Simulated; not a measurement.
# Quasiparticle gap of ZrBrN (layers cut from the bulk crystal), part 2 of 2

Wanted: the gap of ZrBrN (layers cut from the bulk crystal) with a many-body correction, and the time that it takes.

PBE, then G0W0 on it, plane waves, PAW. Known limits of the many-body steps: finite bands, screening cutoff and k mesh; no spin-orbit coupling in G0W0; screening cutoff under 40 eV in some runs.

So far. Step 3 (The PBE band structure): Over mesh and path the gap is 1.559 eV, from k = Γ to k = (0.333, 0.333, 0.000). The least direct gap found is 2.046 eV, at k = (0.333, 0.333, 0.000).

### 4. The quasiparticle correction

G0W0 replaces the xc potential by a self-energy built once from the orbitals of the start. Levels are corrected in the window of bands that the input names, at points of the mesh.

This step: G0W0 on PBE, plane waves, PAW.

Input file input.yaml:

```yaml
crystal:
  lattice:
    - [3.6347174563, 1.0e-10, 0.0]
    - [-1.8173587282, 3.1477576527, 0.0]
    - [0.0, 0.0, 55.8]
  atoms:
    - { symbol: Br, position: [0.6076301933, 0.3923698067, 0.3537581627] }
    - { symbol: Zr, position: [0.9409635267, 0.0590364733, 0.3893191764] }
    - { symbol: "N", position: [0.27429686, 0.72570314, 0.3970619438] }
    - { symbol: "N", position: [0.9409635267, 0.0590364733, 0.4281255947] }
    - { symbol: Zr, position: [0.27429686, 0.72570314, 0.4358653551] }
    - { symbol: Br, position: [0.6076301933, 0.3923698067, 0.471304334] }
    - { symbol: Br, position: [0.9409635267, 0.0590364733, 0.528695666] }
    - { symbol: Zr, position: [0.27429686, 0.72570314, 0.5641346449] }
    - { symbol: "N", position: [0.6076301933, 0.3923698067, 0.5718744053] }
    - { symbol: "N", position: [0.27429686, 0.72570314, 0.6029380562] }
    - { symbol: Zr, position: [0.6076301933, 0.3923698067, 0.6106808236] }
    - { symbol: Br, position: [0.9409635267, 0.0590364733, 0.6462418373] }
  periodic: [true, true, false]
kpoints:
  mp_grid: { grid: [6, 6, 1] }
hamiltonian:
  xc: pbe
scf:
  occupations: { method: fixed }
  convergence: { dr2_threshold: 1.0e-10 }
gw:
  n_empty_bands: 437
  ecut_chi: 45.0
  qp_bands: [v4, c4]
  qp_kpoints: band_edges
  screening: { model: contour_deformation }
```

Launch:

```bash
> dft run input.yaml --threads 4 --pin off --max-ram 17510MiB --backend cpu --events-out ev --progress --plain --runs-dir out
```

Numbers of over 12 decimals in the logs are rounded to 6 here.

What it wrote:

```text
[...]
Crystal: 12 atoms, lattice volume = 638.420 Å³
Basis set: ecut = 420 eV, 12295 PW (Γ)
Bands: 60, of which v1, the nominal top of the filled ones, is band 48 counted from 1 (47 counted from 0)
Symmetry: 12 space group operations
[...]
k-points: 7 of 36
[...]
SCF iter   1: F=—  HF=-29423.832514 eV  |F-HF|=—  |Δ(HF+E_count)|=         —  Δρ=1.82e-3  dr2=3.94e-2  ethr=1.77e-3  ⟨swp⟩=7.1  Hψ=2083  notcnv=0  defer=64
[...]
SCF iter  12: F=-29423.841455 eV  HF=-29423.841455 eV  |F-HF|=4.07e-10  |Δ(HF+E_count)|=  8.73e-11  Δρ=3.75e-8  dr2=2.97e-11  ethr=1.00e-12  ⟨swp⟩=20.9  Hψ=2212  notcnv=0
SCF 1 converged in 12 iterations: F = -29423.841455 eV  dr2 = 2.97e-11
[...]
G₀W₀ screening: q 1/7
[... further progress lines ...]
SCF converged after 12 iterations
Free energy (F): -29423.841455 eV
[...]
Internal energy: -29423.841455 eV  (E = F + TS)
E sigma→0 (E₀):  -29423.841455 eV
Fermi energy:    -6.172582 eV
[...]
--- Band table (eV; the first three rows and the last of 7) ---
  k-point 0: bands = [... 44 lower, -6.7746, -6.7746, -6.3875, -6.1726, -3.5837, -3.5837, -3.5819, -3.5819, ... 8 higher]
  k-point 1: bands = [... 44 lower, -7.0348, -6.9793, -6.4425, -6.4037, -3.3982, -3.3886, -3.3076, -3.2579, ... 8 higher]
  k-point 2: bands = [... 44 lower, -7.3936, -7.3359, -6.9636, -6.8932, -3.1205, -3.0959, -2.8516, -2.7596, ... 8 higher]
  k-point 6: bands = [... 44 lower, -7.7347, -7.7347, -6.6588, -6.6588, -4.6132, -4.6132, -3.5064, -3.5064, ... 8 higher]
--- G₀W₀: contour deformation, 6 samples at zero and on the imaginary axis and 2 off it, 36 q-points, 437 empty bands' worth ---
  eigenvalues of the whole cell's RPA ε∞ on this k-mesh (on a slab, of 1 + 4πα/V) = 1.2746, 2.9421, 2.9421; static W/v taken at q = 0 is 0.452116
  gw.qp_kpoints: band_edges: 6 of 7 stored k-points solved, in 1 pass; an edge of the gap read off the rows below is read off those points alone
    valence top: of the k-points left out ik 4 came nearest to being solved in a further pass, in band 48 (counted from 1, as in the quasiparticle table): it holds the edge there only if its correction is more favourable than any solved in that band by at least 0.406 eV; those differ by 0.259 eV
    conduction bottom: of the k-points left out ik 4 came nearest to being solved in a further pass, in band 49 (counted from 1, as in the quasiparticle table): it holds the edge there only if its correction is more favourable than any solved in that band by at least 1.206 eV; those differ by 0.157 eV
    ik  band        ε_KS         Σx   Σc(E_QP)       V_xc       Z   E_QP_lin       E_QP  E_QP is
     0    45     -6.7746   -20.3520     2.7331   -17.0486  0.7799    -7.3501    -7.3449  root
     0    46     -6.7746   -20.3520     2.7331   -17.0486  0.7799    -7.3501    -7.3449  root
     0    47     -6.3875   -20.1545     2.8247   -17.3637  0.7658    -6.3535    -6.3535  root
     0    48     -6.1726   -20.3786     2.7709   -17.6490  0.7692    -6.1312    -6.1312  root
     0    49     -3.5837   -10.5522    -4.7763   -16.5289  0.7792    -2.3569    -2.3833  root
     0    50     -3.5837   -10.5522    -4.7763   -16.5289  0.7792    -2.3569    -2.3833  root
     0    51     -3.5819   -10.5535    -4.7759   -16.5296  0.7792    -2.3553    -2.3817  root
     0    52     -3.5819   -10.5535    -4.7759   -16.5296  0.7792    -2.3553    -2.3817  root
     1    45     -7.0348   -20.0995     2.7395   -16.7887  0.7751    -7.6117    -7.6061  root
     1    46     -6.9793   -20.1659     2.7370   -16.8805  0.7772    -7.5325    -7.5276  root
     1    47     -6.4425   -20.2551     2.7328   -17.4535  0.7685    -6.5114    -6.5113  root
     1    48     -6.4037   -20.2654     2.7180   -17.4906  0.7691    -6.4605    -6.4604  root
     1    49     -3.3982   -11.0229    -4.6556   -16.8792  0.7776    -2.1706    -2.1975  root
     1    50     -3.3886   -11.0457    -4.6538   -16.9009  0.7774    -2.1601    -2.1872  root
     1    51     -3.3076   -10.8577    -4.4051   -16.4317  0.7801    -2.1145    -2.1388  root
     1    52     -3.2579   -11.0257    -4.3954   -16.6060  0.7786    -2.0476    -2.0730  root
     2    45     -7.3936   -20.2046     2.9082   -16.9001  0.7665    -7.7927    -7.7899  root
     2    46     -7.3359   -20.2195     2.8821   -16.9384  0.7688    -7.7376    -7.7350  root
     2    47     -6.9636   -20.2662     2.9386   -17.2162  0.7637    -7.0752    -7.0749  root
     2    48     -6.8932   -20.4152     2.9599   -17.3619  0.7639    -6.9868    -6.9866  root
     2    49     -3.1205   -11.3149    -4.6826   -17.2286  0.7740    -1.8582    -1.8893  root
     2    50     -3.0959   -11.3743    -4.6879   -17.2977  0.7734    -1.8289    -1.8604  root
     2    51     -2.8516   -11.0804    -4.3454   -16.6193  0.7756    -1.6302    -1.6581  root
     2    52     -2.7596   -11.2732    -4.3704   -16.8625  0.7721    -1.5097    -1.5407  root
     3    45     -7.2576   -21.3484     3.2328   -18.2698  0.7554    -7.1038    -7.1034  root
     3    46     -7.2567   -21.3440     3.2287   -18.2691  0.7554    -7.1033    -7.1029  root
     3    47     -7.1656   -20.6721     3.1628   -17.4930  0.7570    -7.1819    -7.1819  root
     3    48     -7.0762   -20.7800     3.1354   -17.6381  0.7585    -7.0827    -7.0827  root
     3    49     -3.1357   -10.5621    -4.1343   -15.8014  0.7808    -2.0084    -2.0306  root
     3    50     -3.1174   -10.6668    -4.1256   -15.9077  0.7800    -1.9793    -2.0021  root
     3    51     -2.9442   -11.2886    -4.9081   -17.4653  0.7683    -1.6383    -1.6755  root
     3    52     -2.9294   -11.3162    -4.9158   -17.5031  0.7680    -1.6206    -1.6583  root
     5    45     -7.4115   -20.5417     3.1435   -17.3377  0.7558    -7.4720    -7.4720  root
     5    46     -7.3361   -20.6625     3.1162   -17.5011  0.7576    -7.3814    -7.3813  root
     5    47     -6.9687   -21.1580     3.1673   -18.0638  0.7596    -6.8958    -6.8957  root
     5    48     -6.9232   -21.1291     3.1375   -18.0421  0.7608    -6.8727    -6.8726  root
     5    49     -3.9106   -11.0797    -4.0356   -16.2621  0.7840    -2.7428    -2.7638  root
     5    50     -3.8956   -11.1199    -4.0532   -16.3270  0.7834    -2.7202    -2.7417  root
     5    51     -2.9719   -10.7818    -4.5751   -16.5281  0.7762    -1.7738    -1.8006  root
     5    52     -2.9245   -10.8249    -4.6612   -16.6719  0.7741    -1.7101    -1.7387  root
     6    45     -7.7347   -20.3717     3.2209   -16.9425  0.7554    -7.9437    -7.9429  root
     6    46     -7.7347   -20.3717     3.2209   -16.9425  0.7554    -7.9437    -7.9429  root
     6    47     -6.6588   -21.5295     3.2248   -18.4702  0.7612    -6.4937    -6.4933  root
     6    48     -6.6588   -21.5295     3.2248   -18.4702  0.7612    -6.4937    -6.4933  root
     6    49     -4.6132   -11.3109    -3.6645   -16.0492  0.7906    -3.5237    -3.5395  root
     6    50     -4.6132   -11.3109    -3.6645   -16.0492  0.7906    -3.5237    -3.5395  root
     6    51     -3.5064   -10.4854    -4.5277   -16.1379  0.7832    -2.3591    -2.3817  root
     6    52     -3.5064   -10.4854    -4.5277   -16.1379  0.7832    -2.3591    -2.3817  root
```

It took 7.3 min on 4 threads of Arm Neoverse V1, shared host; peak memory 4.6 GiB.

This step gave:

| Property | Result |
| --- | --- |
| bands summed | 485 |
| plane waves in the screening matrix | 355 |
| q-points in the mesh | 36 |
| G0W0 gap over the corrected points | 2.592 eV |
| k of the valence top | 0, 0, 0 |
| k of the conduction bottom | 0.3333, 0.3333, 0 |
| starting gap on the mesh | 1.559 eV |
| Z at the valence top | 0.7692 |
| Z at the conduction bottom | 0.7906 |
| least direct G0W0 gap over the corrected points | 2.954 eV |

Over 6 of 7 irreducible mesh points the G0W0 gap is 2.592 eV, from k = Γ to k = (0.333, 0.333, 0.000). The PBE gap of this run on the mesh is 1.559 eV. The two states that bound the G0W0 gap lie that far apart at the start, so the correction of the gap is 2.592 − 1.559 = +1.033 eV.

Labels follow the order of the start: v1 is the top filled band, c1 the lowest empty one; levels that stay degenerate share a row, the window can cut a multiplet, doubted levels are not marked in this list, bands outside the window were not corrected, and the list may be a part of the corrected levels. The levels before and after the correction (eV, zero at the valence-band top of each column):

|  | conduction bottom | valence top |
| --- | --- | --- |
| Kohn-Sham | 1.56 | 0.00 |
| G0W0 | 2.59 | 0.00 |

|  | level | occupation | energy (eV) |
| --- | --- | --- | --- |
| Kohn-Sham | Γ v3 | 2 | -0.602 |
| Kohn-Sham | Γ v2 | 2 | -0.215 |
| Kohn-Sham | Γ v1 | 2 | 0.000 |
| Kohn-Sham | Γ c1-c3 | 0 | 2.589 |
| Kohn-Sham | (0.333 0.333 0) v3 | 2 | -1.562 |
| Kohn-Sham | (0.333 0.333 0) v2-v1 | 2 | -0.486 |
| Kohn-Sham | (0.333 0.333 0) c1-c2 | 0 | 1.559 |
| Kohn-Sham | (0.333 0.333 0) c3 | 0 | 2.666 |
| G0W0 | Γ v3 | 2 | -1.214 |
| G0W0 | Γ v2 | 2 | -0.222 |
| G0W0 | Γ v1 | 2 | 0.000 |
| G0W0 | Γ c1-c3 | 0 | 3.748 |
| G0W0 | (0.333 0.333 0) v3 | 2 | -1.812 |
| G0W0 | (0.333 0.333 0) v2-v1 | 2 | -0.362 |
| G0W0 | (0.333 0.333 0) c1-c2 | 0 | 2.592 |
| G0W0 | (0.333 0.333 0) c3 | 0 | 3.749 |

The parts of the quasiparticle energy for the two states that bound the G0W0 gap, in eV on the run's own scale (QP = start + Σx + Σc − Vxc, with Σc at the quasiparticle energy):

| edge | k | band | start | Σx | Σc | Vxc | Z | QP |
| --- | --- | --- | --- | --- | --- | --- | --- | --- |
| valence top | Γ | 48 | −6.173 | −20.379 | 2.771 | −17.649 | 0.769 | −6.131 |
| conduction bottom | (0.333, 0.333, 0.000) | 49 | −4.613 | −11.311 | −3.664 | −16.049 | 0.791 | −3.539 |

### 5. Spin-orbit coupling in PBE

This run has two-component orbitals with spin-orbit coupling.

This step: DFT, PBE with spin-orbit coupling, plane waves, PAW.

Edit input.yaml of step 4 so:

```diff
@@ -21,2 +21,5 @@
   mp_grid: { grid: [6, 6, 1] }
+  band_path:
+    path: [[0.0, 0.0, 0.0], [0.5, 0.0, 0.0], [0.3333333333, 0.3333333333, 0.0]]
+    npoints: 1
 hamiltonian:
@@ -25,8 +28,9 @@
   occupations: { method: fixed }
-  convergence: { dr2_threshold: 1.0e-10 }
-gw:
-  n_empty_bands: 437
-  ecut_chi: 45.0
-  qp_bands: [v4, c4]
-  qp_kpoints: band_edges
-  screening: { model: contour_deformation }
+  n_extra_bands: 16
+magnetization:
+  noncollinear: true
+  spin_orbit: true
+output:
+  eigenvalues: true
+  forces: true
+  stress: true
```

What it wrote:

```text
[...]
non-collinear run that drives no moment, with spin-orbit: no starting moment large enough to seed its density (crystal.atoms[].spin), no starting occupations that ask for one, no magnetisation constraint and no magnetic field, so the semilocal B_xc is pinned to zero
Crystal: 12 atoms, lattice volume = 638.420 Å³
Basis set: ecut = 420 eV, 12295 PW (Γ), exchange–correlation on 50×50×750 points (8 copies of the dense FFT grid, shifted against one another)
Bands: 112, of which v1, the nominal top of the filled ones, is band 96 counted from 1 (95 counted from 0)
Symmetry: 12 space group operations + 12 with time reversal
[...]
k-points: 7 of 36
Projection manifold: j_resolved (fully-relativistic pseudo-atomic orbitals)
[...]
SCF iter   1: F=—  HF=-29443.644542 eV  |F-HF|=—  |Δ(HF+E_count)|=         —  Δρ=7.98e-2  dr2=6.16e1  dr2_m=0.00e0 (ungated)  ethr=3.10e-3  |M|=0.00e0 ∫|m|=0.00e0 μB  |m|>n=0.0e0 m-floor=0.0e0 τ_xc=0.0e0  β_m=0.30  ⟨swp⟩=7.0  Hψ=2290  notcnv=0  defer=76
[...]
spin=Noncollinear: Resta preconditioning applied to the charge; magnetization (m_x, m_y, m_z) channels mix plain (no charge-response kernel on spin).
SCF iter   2: F=—  HF=-29429.413461 eV  |F-HF|=—  |Δ(HF+E_count)|=    1.42e1  Δρ=2.15e-2  dr2=3.73e0  dr2_m=0.00e0 (ungated)  ethr=3.10e-3  |M|=0.00e0 ∫|m|=0.00e0 μB  |m|>n=0.0e0 m-floor=0.0e0 τ_xc=0.0e0  β_m=0.34  ⟨swp⟩=5.4  Hψ=1238  notcnv=0  defer=80
[...]
site 10: m = (+0.0000, +0.0000, +0.0000) μB, |m| = 0.0000 μB  (R = 0.88 Å)
  site 11: m = (+0.0000, +0.0000, +0.0000) μB, |m| = 0.0000 μB  (R = 1.19 Å)
Free energy (F): -29428.695125 eV
[...]
Internal energy: -29428.695125 eV  (E = F + TS)
E sigma→0 (E₀):  -29428.695125 eV
Fermi energy:    -6.149818 eV
[...]
--- Forces (eV/Å), atoms counted from 1 ---
  atom   1  Br    -0.00000000    -0.00000000    -0.12521489
  atom   2  Zr    -0.00000000    -0.00000000    -0.08560601
  atom   3  N      0.00000000     0.00000000    -0.02139218
  atom   4  N     -0.00000000    -0.00000000     0.01276686
  atom   5  Zr     0.00000000     0.00000000     0.02994052
  atom   6  Br     0.00000000     0.00000000     0.03406880
  atom   7  Br    -0.00000000    -0.00000000    -0.03406880
  atom   8  Zr    -0.00000000    -0.00000000    -0.02994052
  atom   9  N      0.00000000     0.00000000    -0.01276686
  atom  10  N     -0.00000000    -0.00000000     0.02139218
  atom  11  Zr     0.00000000     0.00000000     0.08560601
  atom  12  Br     0.00000000     0.00000000     0.12521489
  max |Σ_I F_I| component: 2.78e-17 eV/Å
--- 2D stress c σ (N/m, compression-positive) ---
        5.143953       0.000000       0.000000
        0.000000       5.143953       0.000000
        0.000000       0.000000       0.000000
  P = ½ c Tr σ = 5.1440 N/m
--- Band table (eV; the first three rows and the last of 7) ---
  k-point 0: bands = [... 92 lower, -6.3674, -6.3674, -6.1498, -6.1498, -3.5900, -3.5900, -3.5882, -3.5882, ... 12 higher]
  k-point 1: bands = [... 92 lower, -6.4203, -6.4203, -6.3813, -6.3813, -3.3929, -3.3929, -3.3833, -3.3833, ... 12 higher]
  k-point 2: bands = [... 92 lower, -6.9382, -6.9382, -6.8725, -6.8725, -3.1166, -3.1166, -3.0923, -3.0923, ... 12 higher]
  k-point 6: bands = [... 92 lower, -6.6530, -6.6530, -6.6528, -6.6528, -4.6089, -4.6089, -4.6084, -4.6084, ... 12 higher]
[key lines of the parts left out:]
SCF converged after 12 iterations
Magnetization: |M| = 0.0000 μB,  M = (+0.0000, +0.0000, +0.0000) μB
```

It took 90 s on 4 threads; peak memory 4.3 GiB.

This step gave:

```
gap                             : 1.541 eV
valence top at                  : Γ
conduction bottom at            : K
least direct gap                : 2.044 eV
cell height                     : 55.80 Å
thickness between outer atoms   : 16.32 Å
ionisation potential (top face) : 6.150 eV
electron affinity (top face)    : 4.609 eV
```

Over mesh and listed points the gap is 1.541 eV, from k = Γ to k = (0.333, 0.333, 0.000). The least direct gap found is 2.044 eV, at k = (0.333, 0.333, 0.000). PBE+SOC against PBE: 1.541 − 1.559 = −0.018 eV, with the same mesh, set of files (read in its fully relativistic form for the spin-orbit run) and cutoff, and both edges at the same k points. The spin-orbit run sees mesh and listed points alone, so its gap is an upper bound: the coupling can move an edge off these points, and the change over the zone, its sign included where it is small, is not known.

### 6. Side by side

Each gap is the least one over the points named; times are wall times on shared hosts, not benchmarks. A G0W0 time includes the run's own self-consistent start. Runs with listed points see these and the mesh alone, so an edge that moves elsewhere is missed. Rows marked * are further runs, not shown as steps, whose inputs differ from the G0W0 step on the same start in the columns given; solver thresholds can differ too.

| level | mesh | files, cutoff | bands summed, screening | points | gap (eV) | valence top | conduction bottom | least direct gap (eV) | time |
| --- | --- | --- | --- | --- | --- | --- | --- | --- | --- |
| PBE | 6×6×1 | soft_2 PAW, 420 eV | - | mesh and path | 1.559 | Γ | (0.333, 0.333, 0.000) | 2.046 | 16 s |
| PBE+SOC | 6×6×1 | soft_2 PAW, 420 eV | - | mesh and listed points | 1.541 | Γ | (0.333, 0.333, 0.000) | 2.044 | 90 s |
| G0W0@PBE* | 6×6×1 | soft_2 PAW, 420 eV | 229, 25 eV | 6 of 7 irreducible mesh points | 2.757 | Γ | (0.333, 0.333, 0.000) | 3.143 | 3 min |
| G0W0@PBE | 6×6×1 | soft_2 PAW, 420 eV | 485, 45 eV | 6 of 7 irreducible mesh points | 2.592 | Γ | (0.333, 0.333, 0.000) | 2.954 | 7.3 min |

### 7. Outcome

```yaml
pbe_gap_over_mesh_and_path: 1.559 eV, from k = Γ to k = (0.333, 0.333, 0.000)
g0w0_pbe_gap_over_6_of_7_irreducible_mesh_points: 2.592 eV, from k = Γ to k = (0.333, 0.333, 0.000)
pbe_soc_gap_over_mesh_and_listed_points: 1.541 eV
gw_settings: 6×6×1 mesh, 437 empty bands, screening to 45 eV
known_limits: finite bands, screening cutoff and k mesh; no spin-orbit coupling in G0W0; screening cutoff under 40 eV in some runs
```

**Reading.** Over 6 of 7 irreducible mesh points the G0W0 gap is 2.592 eV, from k = Γ to k = (0.333, 0.333, 0.000). The PBE gap of this run on the mesh is 1.559 eV. The two states that bound the G0W0 gap lie that far apart at the start, so the correction of the gap is 2.592 − 1.559 = +1.033 eV. The valence state moves by −6.131 − (−6.173) = +0.042 eV and the conduction state by −3.539 − (−4.613) = +1.074 eV, on the run's own scale; with 229 bands the edge states move by +0.181 and +1.378 eV, so the split between the edges depends on the bands and cutoff. Both edges that PBE shows over mesh and path lie at k points where levels were corrected. Levels at other points were not corrected, so a lower G0W0 gap elsewhere in the zone is not ruled out. From 229 bands and 25 eV to 485 bands and 45 eV the gap moves by 2.592 − 2.757 = −0.165 eV; bands and screening cutoff rise together, so their parts are not told apart. Two runs can't test a law of convergence, so the limit is not known. PBE+SOC against PBE: 1.541 − 1.559 = −0.018 eV, with the same mesh, set of files (read in its fully relativistic form for the spin-orbit run) and cutoff, and both edges at the same k points. The spin-orbit run sees mesh and listed points alone, so its gap is an upper bound: the coupling can move an edge off these points, and the change over the zone, its sign included where it is small, is not known. What spin-orbit coupling does to the G0W0 levels was not computed, so no sum with the G0W0 gap is formed. The G0W0 runs are scalar-relativistic. No pair of G0W0 runs that differ in the mesh alone is shown (6×6×1 is a supercell whose nearest images lie 22 Å apart), so the error from the mesh is not known here. G0W0 is shown with one set of atomic data (soft_2 PAW), so the error from the files is not known here. A screening cutoff under 40 eV is crude: G0W0@PBE with 229 bands at 25 eV.

[Paths, hosts, dates, memory and timing lines, banners, echoed tables and standing remarks are left out of the program output.]

[Logs are printed without paths, hosts, clocks, repeated set-up lines and the standing remarks that a program may print on its own settings, such as how far it seeks lower states.]

[Runs of the session that timed out or met a known fault of the program may be left out.]

[Cells called generated may have been cut or substituted from an entry of the Crystallography Open Database or the Materials Project.]

[Hosts, paths, dates, database ids (printed as entryN), source tags and the programs' standing remarks are cut or masked in the printed files.]
